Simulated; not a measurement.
# Where H_i (bond centre, by O) puts its levels in the gap of LiTaO3 (R3c)

Aim: at which Fermi levels does H_i (bond centre, by O) in LiTaO3 (R3c) change its charge? The model is a cell of 80 host atoms with 1 H put in.

Method: place-levels on PBEsol runs: charge-transition levels and formation energies with image-charge correction and potential alignment at the atomic sites.

### 1. The structure

The cell holds 81 atoms: 16 Li, 16 Ta, 48 O and 1 H. Its edges and angles: a = 10.934 Å, b = 10.934 Å, c = 10.934 Å, α = 56.1°, β = 56.1°, γ = 56.1°. It derives from LiTaO3 (space group R3c). Nearest the centre at fractional (0.592, 0.431, 0.528): H81 at 0.00 Å, O56 at 0.96 Å, Ta3 at 0.96 Å, O68 at 2.24 Å, O37 at 2.25 Å, O15 at 2.26 Å, O49 at 2.28 Å, Li51 at 2.51 Å.

Screening for the image-charge correction: ε∞ = (5.06, 5.06, 5.17), ε0 = (42.66, 42.66, 37.55), from a response run on this crystal (DFPT, PBEsol) at that run's own cell.

The cell's shortest repeat is 10.3 Å.

### 2. Charge states

Levels follow from differences of total energies between charge states, each relaxed by itself.

Each atom starts 0.05 Å or so off its site in a random direction. Forces are taken at one point at (¼, ¼, ¼). The cell holds 1 electron more than the neutral one, with a uniform background that keeps it neutral on the whole.

The sampling was tested on the host first: at the k-points planned (1x1x1 shifted 0.25 0.25 0.25) its energy lies 0.002 eV an atom from the dense-mesh value, under the bound of 0.02 eV set for this test; that bounds the host's error, not the defect's.

One state's input; the others differ in charge, spin, start and seed, and in occupations where the table says so.

Input file qm1.relax_smeared/input.yaml:

```yaml
crystal:
  lattice:
    - [5.13920616, 2.96712202, 9.18299694]
    - [-5.13920616, 2.96712202, 9.18299694]
    - [0.0, -5.93424415, 9.18299691]
  atoms:
    - { symbol: Li, position: [0.14120164, 0.14120164, 0.14120164] }
    - { symbol: Li, position: [0.39120164, 0.39120164, 0.39120164] }
    - { symbol: Ta, position: [0.49959563, 0.49959563, 0.49959563] }
[... 8 atom lines left out ...]
    - { symbol: Li, position: [0.39120164, 0.39120164, 0.89120164] }
[... 2 atom lines left out ...]
    - { symbol: O, position: [0.43227095, 0.30853345, 0.61249782] }
[... 14 atom lines left out ...]
    - { symbol: O, position: [0.30853345, 0.61249782, 0.43227095] }
[... 6 atom lines left out ...]
    - { symbol: O, position: [0.36249782, 0.55853345, 0.68227095] }
[... 4 atom lines left out ...]
    - { symbol: Li, position: [0.89120164, 0.39120164, 0.39120164] }
[... 6 atom lines left out ...]
    - { symbol: O, position: [0.61249782, 0.43227095, 0.30853345] }
    - { symbol: O, position: [0.80853345, 0.11249782, 0.43227095] }
    - { symbol: Li, position: [0.64120164, 0.14120164, 0.64120164] }
[... 2 atom lines left out ...]
    - { symbol: Ta, position: [0.74959563, 0.24959563, 0.74959563] }
[... 1 atom line left out ...]
    - { symbol: O, position: [0.68227095, 0.36249782, 0.55853345] }
    - { symbol: O, position: [0.86249782, 0.05853345, 0.68227095] }
    - { symbol: O, position: [0.55853345, 0.18227095, 0.86249782] }
    - { symbol: O, position: [0.61249782, 0.43227095, 0.80853345] }
[... 1 atom line left out ...]
    - { symbol: Li, position: [0.64120164, 0.64120164, 0.14120164] }
[... 5 atom lines left out ...]
    - { symbol: O, position: [0.86249782, 0.55853345, 0.18227095] }
    - { symbol: O, position: [0.55853345, 0.68227095, 0.36249782] }
[... 1 atom line left out ...]
    - { symbol: O, position: [0.80853345, 0.61249782, 0.43227095] }
    - { symbol: Li, position: [0.64120164, 0.64120164, 0.64120164] }
[... 9 atom lines left out ...]
    - { symbol: H, position: [0.591548, 0.430982, 0.528446] }
  host:
    repeats: [2, 2, 2]
    atoms:
      - { symbol: Li, position: [0.28240328, 0.28240328, 0.28240328] }
      - { symbol: Li, position: [0.78240328, 0.78240328, 0.78240328] }
      # ... 8 more atoms of the perfect host
total_charge: -1
basis:
  ecutwfc: 420
  xc_grid: 2
hamiltonian:
  xc: pbesol
kpoints:
  mp_grid: { grid: [1, 1, 1], shift: [0.25, 0.25, 0.25] }
scf:
  occupations: { method: fermi_dirac, width: 0.01 }
  max_iter: 80
output:
  forces: true
  charged_corrections:
    epsilon: [5.06, 5.06, 5.17]
    static_epsilon: [42.66, 42.66, 37.55]
    defect_position: [0.591548, 0.430982, 0.528446]
relax:
  f_tol: 0.02
  max_steps: 80
  random_displacement: { amplitude: 0.05, seed: 4002 }
checkpoint:
  write: "../qm1.relax_smeared.run"
  compress: false
  write_wavefunctions: true
  write_every: 100000
```

Launch:

```
$ dft run input.yaml --threads 4 --pin off --max-ram 7536MiB --backend cpu --events-out ev --progress --plain --runs-dir out
```

The relaxed structure is kept and the sampling changed to a 2×2×2 shifted mesh.

The run of this state that the levels use, under PBEsol:

Input file qm1.point/input.yaml:

```yaml
crystal:
  checkpoint: "../qm1.relax_smeared.run"
  host: checkpoint
total_charge: -1
basis:
  ecutwfc: 420
  xc_grid: 2
hamiltonian:
  xc: pbesol
kpoints:
  mp_grid: { grid: [2, 2, 2], shift: [0.5, 0.5, 0.5] }
scf:
  occupations: { method: fermi_dirac, width: 0.01 }
  max_iter: 80
output:
  forces: true
  eigenvalues: true
  charged_corrections:
    epsilon: [5.06, 5.06, 5.17]
    static_epsilon: [42.66, 42.66, 37.55]
    defect_position: [0.591548, 0.430982, 0.528446]
  eigenstates: { localisation: true }
  populations: true
  band_densities: [{ bands: [v1, v1] }, { bands: [c1, c1] }]
  write_density: true
  write_potential: true
  volumetric_format: npy
checkpoint:
  read: "../qm1.relax_smeared.run"
  write: "../qm1.point.run"
  compress: false
  write_wavefunctions: false
  write_every: 100000
```

Relaxations under PBEsol at one point at (¼, ¼, ¼); times on 4 threads of Arm Neoverse V1, shared host:

```
charge  moment (μB)  occupations        outcome  steps  largest displacement against the far atoms (Å)     time
    −1            0        fixed  not converged      1                                               -  1.8 min
    −1            0  fermi-dirac      converged     19                                            1.65  6.2 min
     0            1        fixed      converged     31                                            1.63   16 min
    +1            0        fixed      converged     17                                            1.65  4.2 min
    −1            2        fixed      converged     20                                            1.67  9.7 min
```

Single points under PBEsol at a 2×2×2 shifted mesh; times on 4 threads of Arm Neoverse V1, shared host:

```
charge  moment (μB)  occupations    outcome     time
    −1            0  fermi-dirac  converged  2.6 min
     0            1  fermi-dirac  converged  4.6 min
    +1            0  fermi-dirac  converged  1.8 min
    −1            2  fermi-dirac  converged    5 min
```

Distances (Å) from H81 to the nearest atoms after relaxation with PBEsol:

```
charge  moment (μB)      1.      2.       3.       4.       5.      6.
    −1            0  O 1.01  O 1.65  Li 2.04  Li 2.18   O 2.39  O 2.43
    −1            2  O 1.02  O 1.61  Li 1.96   O 2.33  Li 2.38  O 2.49
     0            1  O 1.01  O 1.69  Li 2.27  Li 2.31   O 2.40  O 2.42
    +1            0  O 1.03  O 1.60  Li 1.96   O 2.35  Li 2.41  O 2.49
```

### 3. place-levels, PBEsol

A charged cell interacts with its images and the background, and its potential has another zero than the host's. place-levels removes the first by a point-charge model, screened by the static dielectric constant since the ions have relaxed around the charge, and the second by comparing potentials at atoms far from the defect.

The host is a run of the defect-free crystal in the same cutoffs, grids and k-points, so that basis and sampling errors cancel in part in the differences. Its band edges come from a run of the primitive cell that searches the zone for them. Chemical potentials are energies per atom of H (H2 molecule), run with the same functional and cutoff.

Input file levels.point.yaml:

```yaml
host:
  run: host.point.run
  levels_from: { run: edges.point.run }
states: [qm1.point.run, q0_M1.point.run, qp1.point.run, qm1_M2.point.run]
geometry_from:
  qm1.point.run: qm1.relax_smeared.run
  q0_M1.point.run: q0_M1.relax.run
  qp1.point.run: qp1.relax.run
  qm1_M2.point.run: qm1_M2.relax.run
  host.point.run: host.relax.run
chemical_potentials:
  H:
    energy: -15.609288
    dataset: "<sha256 of the dataset>"
epsilon: [5.06, 5.06, 5.17]
static_epsilon: [42.66, 42.66, 37.55]
vertical:
  - { from: qm1.point.run, to: qm1.point_neutral.run }
  - { from: qp1.point.run, to: qp1.point_neutral.run }
  - { from: qm1_M2.point.run, to: qm1_M2.point_neutral.run }
```

Launch:

```
$ dft place-levels levels.point.yaml -- --threads 4 --pin off --max-ram 7536MiB
```

Numbers of over 12 decimals in the logs are rounded to 6 here.

What it wrote:

```text
[... repeated set-up lines and file paths are left out, and long positions are rounded to six places ...]
(+1/0) 3.739 eV above the valence edge, 0.113 eV under the conduction edge
(0/-1) 3.852 eV above the valence edge (+3.889 eV without the band-filling correction), 0.000 eV under the conduction edge
formation energy of charge +1: -2.359 eV with the Fermi level at the valence edge
formation energy of charge 0: +1.380 eV with the Fermi level at the valence edge
formation energy of charge -1: +5.232 eV with the Fermi level at the valence edge
vertical -1 to 0: no energy, since no alignment is typed
  the change from vertical[0].from (qm1.point.run) to vertical[0].to (qm1.point_neutral.run): by its potential at epsilon [5.06, 5.06, 5.17] it stands at 0.151 0.806 0.185, with an rms radius of about 6.6 Å (3.9 4.0 3.6 Å across the planes of the cell's [...]
vertical +1 to 0: no energy, since no alignment is typed
  the change from vertical[1].from (qp1.point.run) to vertical[1].to (qp1.point_neutral.run): by its potential at epsilon [5.06, 5.06, 5.17] it stands at 0.318 0.758 0.297, with an rms radius of about 5.7 Å (3.2 3.4 3.3 Å across the planes of the cell's [...]
vertical -1 to 0: no energy, since no alignment is typed
  the change from vertical[2].from (qm1_M2.point.run) to vertical[2].to (qm1_M2.point_neutral.run): by its potential at epsilon [5.06, 5.06, 5.17] it stands at 0.241 0.919 0.139, with an rms radius of about 6.4 Å (3.5 3.6 3.9 Å across the planes of the cell's [...]
  edges by pbesol of host.levels_from (edges.point.run), its mesh sampled to repeats of 35.97 Å (the valence edge +0.008 eV and the conduction edge -0.152 eV from those of the host's own run), gap 3.852 eV; the host is sampled to repeats of 20.56 Å
  the defect's cells are sampled to repeats of 20.56 Å, like sampling
  charge +1: -187196.3143 eV with its correction of +0.075 eV, at epsilon [42.66, 42.66, 37.55], aligned at sites: +0.0211 eV, mean over 26 atomic sites at or beyond 5.14 Å from the defect at [0.5915, 0.4310, 0.5284], with +0.000000 for the charge's moments [...]
  charge 0: +0.000 eV for its dipole among its images, +0.000 omitted
  states[1] (q0_M1.point.run): levels filled in part (TS 0.006 eV): its energy is of no whole electron's
  charge -1: -187173.3851 eV with its correction of -0.011 eV, at epsilon [42.66, 42.66, 37.55], aligned at sites: +0.0644 eV, mean over 26 atomic sites at or beyond 5.14 Å from the defect at [0.5915, 0.4310, 0.5284], with +0.000000 for the charge's moments [...]
  states[0] (qm1.point.run): levels filled in part (TS 0.012 eV): its energy is of no whole electron's
  charge -1: states[3] (qm1_M2.point.run) stands 0.115 eV higher, with a moment of 2.00 μB against 0.00
  states[3] (qm1_M2.point.run): levels filled in part (TS 0.004 eV): its energy is of no whole electron's
  of states[2] (qp1.point.run): it parts from the run at its places by a charge that spreads by about 3.4 Å along one vector (1.5 Å or more is wide), by its potential at epsilon [5.06, 5.06, 5.17], taken for that of held ions (one typed too small widens it), [...]
  of states[1] (q0_M1.point.run): its sublattices stand up to 0.0270 Å off the host's, which by the two runs' forces adds about -0.04 eV to its energy against the host's, and moves the band edges: relax the crystal first, and build the cells on it; [...]
  of states[0] (qm1.point.run): it parts from the run at its places by a charge that spreads by about 4 Å along one vector (1.5 Å or more is wide), by its potential at epsilon [5.06, 5.06, 5.17], taken for that of held ions (one typed too small widens it), [...]
  of states[3] (qm1_M2.point.run): it parts from the run at its places by a charge that spreads by about 3.9 Å along one vector (1.5 Å or more is wide), by its potential at epsilon [5.06, 5.06, 5.17], taken for that of held ions (one typed too small widens [...]
  vertical[0].from (qm1.point.run): levels filled in part (TS 0.012 eV): its energy is of no whole electron's
  of vertical[0].from (qm1.point.run): its displacements don't fall off away from the defect: farther atoms stand 0.046 Å off the host's places. [...]
  vertical[0].to (qm1.point_neutral.run): levels filled in part (TS 0.004 eV): its energy is of no whole electron's
  of vertical[0].to (qm1.point_neutral.run): its displacements don't fall off away from the defect: farther atoms stand 0.046 Å off the host's places. [...]
  of vertical[1].from (qp1.point.run): its displacements don't fall off away from the defect: farther atoms stand 0.041 Å off the host's places. [...]
  vertical[1].to (qp1.point_neutral.run): levels filled in part (TS 0.005 eV): its energy is of no whole electron's
  of vertical[1].to (qp1.point_neutral.run): its displacements don't fall off away from the defect: farther atoms stand 0.041 Å off the host's places. [...]
  vertical[2].from (qm1_M2.point.run): levels filled in part (TS 0.004 eV): its energy is of no whole electron's
  of vertical[2].from (qm1_M2.point.run): its displacements don't fall off away from the defect: farther atoms stand 0.038 Å off the host's places. [...]
  of vertical[2].to (qm1_M2.point_neutral.run): its displacements don't fall off away from the defect: farther atoms stand 0.038 Å off the host's places. [...]
```

Wall time 0.56 s (4 threads of Arm Neoverse V1, shared host).

Levels between the charges placed, in eV above the valence top:

```
        gap (eV)  (+1/0)  (0/−1)
PBEsol      3.85    3.74    3.85
```

Corrections by state:

```
charge  moment (μB)  image terms and alignment (eV)  band filling (eV)                                  ε used  over the lowest of its charge, as the program ranks them, band filling apart (eV)
    +1          0.0                           0.075                  -  principal values (37.55, 42.66, 42.66)                                                                              0.000
     0          1.0                           0.000                  -                                       -                                                                              0.000
    −1          0.0                          -0.011             -0.037  principal values (37.55, 42.66, 42.66)                                                                              0.000
    −1          2.0                          -0.016                  -  principal values (37.55, 42.66, 42.66)                                                                              0.115
```

The charged structures listed were also run neutral, and place-levels reads from each pair, by the potential or the spins, how wide the charge is by which they differ; that can be the carrier of either run.

```
charge  rms radius (Å)  spread where it is widest against the cell (Å)  wide from (Å)  reading
    +1             5.7                                            3.44           1.47     wide
    −1             6.6                                            3.95           1.47     wide
```

The neutral runs of these pairs need not share the spin of the lowest neutral state, and very wide values only mean spread over the cell.

From the program's caveats on the states, each cut to its opening words:

- charge +1: it parts from the run at its places by a charge that spreads by about 3.4 Å along one vector (1.5 Å or more is wide), by its potential at epsilon [5.06, 5.06, [...]
- charge +1: its displacements don't fall off away from the defect: farther atoms stand 0.041 Å off the host's places
- charge 0 (1 μB): its sublattices stand up to 0.0270 Å off the host's, which by the two runs' forces adds about -0.04 eV to its energy against the host's, and moves the band [...]
- charge 0 (1 μB): its displacements don't fall off away from the defect: farther atoms stand 0.043 Å off the host's places
- charge 0 (1 μB): its moments are held at its close (magnetization.spin_locking), by a field of 0.022 eV a Bohr magneton, and its energy and levels are of the state that this [...]
- charge −1: it parts from the run at its places by a charge that spreads by about 4 Å along one vector (1.5 Å or more is wide), by its potential at epsilon [5.06, 5.06, [...]
- charge −1: a band-filling correction moves a carrier to the host's band edge, which changes its energy by -0.037 eV
- charge −1: its sublattices stand up to 0.0378 Å off the host's, which by the two runs' forces adds about -0.07 eV to its energy against the host's, and moves the band [...]
- charge −1: its displacements don't fall off away from the defect: farther atoms stand 0.046 Å off the host's places
- charge −1 (2 μB): it parts from the run at its places by a charge that spreads by about 3.9 Å along one vector (1.5 Å or more is wide), by its potential at epsilon [5.06, 5.06, [...]
- charge −1 (2 μB): the host's ions (past the first shell or, of a walk that freed a part, those that it held) aren't shown at rest: they stand up to 0.223 Å off their sites, 0.90 [...]
- charge −1 (2 μB): its sublattices stand up to 0.0437 Å off the host's, which by the two runs' forces adds about -0.08 eV to its energy against the host's, and moves the band [...]
- charge −1 (2 μB): its displacements don't fall off away from the defect: farther atoms stand 0.038 Å off the host's places
- charge −1 (2 μB): its moments are held at its close (magnetization.spin_locking), by a field of 0.050 eV a Bohr magneton, and its energy and levels are of the state that this [...]

Chemical potentials of the elements' reference phases, run alike. Formation energy by charge state (elemental references; gap 3.85 eV):

```
charge  at valence top (eV)  at conduction bottom (eV)  correction included (eV)
    +1                -2.36                       1.49                      0.07
     0                 1.38                       1.38                      0.00
    −1                 5.23                       1.38                     -0.05
```

(Fermi level (eV), lowest formation energy (eV)): (0.00, -2.36), (0.35, -2.01), (0.70, -1.66), (1.05, -1.31), (1.40, -0.96), (1.75, -0.61), (2.10, -0.26), (2.45, 0.09), (2.80, 0.44), (3.15, 0.79), (3.50, 1.14), (3.85, 1.38)

### 4. Outcome

```
gap of the host                                                             : 3.85 eV (PBEsol)
level (plus 1/0)                                                            : 3.74 eV above the valence top
level (0/minus 1)                                                           : 3.85 eV above the valence top, at the conduction bottom (3.89 eV above the valence top without the band-filling term)
lowest of the charges placed, just above the valence top (0.02 eV)          : +1
lowest of the charges placed, just below the conduction bottom (0.02 eV)    : 0
lowest formation energy at mid-gap of the charges run, elemental references : -0.43 eV
```

In words: Of the charges placed (−1, 0 and +1), the lowest changes at 3.74 eV (+1/0) above the valence top, in a gap of 3.85 eV. (+1/0) lies 0.11 eV from a band edge, less than the doubt on such levels. Charges above +1 were not placed, so these runs say nothing of levels that involve them. States placed: +1 at 0 μB; 0 at 1 μB; −1 at 0 μB and 2 μB. Other spin states or structures, where not listed, weren't placed. The program finds carriers beyond a band edge of the host and adds a band-filling term at charge −1 (-0.04 eV); steps to such a charge show no bound level, and a defect level inside a band would be read the same way. At charge −1, 0 and +1 the atom put in ends up to 1.6 Å from its starting place, so the name tells the start alone and the levels can join different sites. H is taken at its element; compounds, which aren't counted here, bound the chemical potentials and would shift these formation energies. Keep in mind: PBEsol makes the gap too small and tends to spread out bound carriers; where a gas molecule sets a chemical potential or the host's formation energy, its binding is uncorrected; spin–orbit coupling, which can matter with heavy atoms, is left out; force components of up to 0.29 eV/Å remain in a run at the final settings.

[Logs are printed without paths, hosts, clocks, repeated set-up lines and the standing remarks that a program may print on its own settings, such as how far it seeks lower states.]

[Hosts, paths, dates, database ids (printed as entryN), source tags and the programs' standing remarks are cut or masked in the printed files.]

[Where a table of states has a column of steps, it counts the stored structures, which are thinned; the runs took as many ionic steps or more.]

[A defect's name tells the site on which it was built; relaxed atoms can leave that site.]

[For some hosts the program warned that the k-mesh of the response run may be too coarse for force constants and the static dielectric constant; such warnings are not shown here.]
